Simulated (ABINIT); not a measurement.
NaHF2 (R-3m), treated twice.

```
Na H F
1.0
     1.73700    1.00286    4.58333
    -1.73700    1.00286    4.58333
     0.00000   -2.00571    4.58333
Na H F
1 1 2
Direct
  0.00000 0.00000 0.00000
  0.50000 0.50000 0.50000
  0.41760 0.41760 0.41760
  0.58240 0.58240 0.58240
```

The cell and positions come from the Crystallography Open Database and are kept as given unless a step says otherwise.

The first (ABINIT, G0W0 on PBEsol, norm-conserving files, 4×4×4 mesh, 43 bands, screening to 106.1 eV, Godby-Needs plasmon pole) moved the gap on the mesh from 6.93 eV to 11.43 eV.

Question: What gap does the second give (ABINIT, evGW on PBEsol, norm-conserving files, 4×4×4 mesh, 43 bands, screening to 106.1 eV, Godby-Needs plasmon pole, carried to self-consistency)?

12.95 eV, that is +1.52 eV from the first. Updating W too weakens the screening and widens the gap further.

In the updated screening the q = 0 part is built from Kohn-Sham bands under a rigid shift, the other q from the quasiparticle levels.

Wall times in the study that this comes from, which may hold more runs than are used here (ABINIT, PBEsol, NaHF2, 4 atoms, cutoff 38 Ha), all on 4 MPI ranks of Arm Neoverse V1, shared host:

| run | k-mesh | bands | screening cutoff | frequencies | runs | wall time |
| --- | --- | --- | --- | --- | --- | --- |
| SCF | 8×8×8 | – | – | – | 1 | 73 s |
| states at fixed density | 4×4×4 | 47 | – | – | 1 | 18 s |
| screening | 4×4×4 | 43 | 3.9 Ha | plasmon pole | 1 | 36 s |
| G0W0 self-energy | 4×4×4 | 43 | 3.9 Ha | plasmon pole | 1 | 5 s |
| screening, one cycle | 4×4×4 | 43 | 3.9 Ha | plasmon pole | 6 | 5.1 to 33 s each |
| evGW self-energy, one cycle | 4×4×4 | 43 | 3.9 Ha | plasmon pole | 3 | 1.8 min each |

Each time is that of one step. Some steps read the files of earlier runs, which need not all be listed here.

[Paths, hosts, dates, memory and timing lines, banners, echoed tables and standing remarks are left out of the program output.]

[Logs are printed without paths, hosts, clocks, repeated set-up lines and the standing remarks that a program may print on its own settings, such as how far it seeks lower states.]

[Runs of the session that timed out or met a known fault of the program may be left out.]

[Hosts, paths, dates, database ids (printed as entryN), source tags and the programs' standing remarks are cut or masked in the printed files.]

[G0W0 gaps are taken among the corrected bands and points alone; a level outside them can change the order at an edge.]

[Where the unnamed code stands beside ABINIT at settings called matched, ABINIT's density can come from a denser mesh and the files from another edition; pairs whose starting gaps differed by over 0.03 eV were left out, so agreement reads better than it is.]
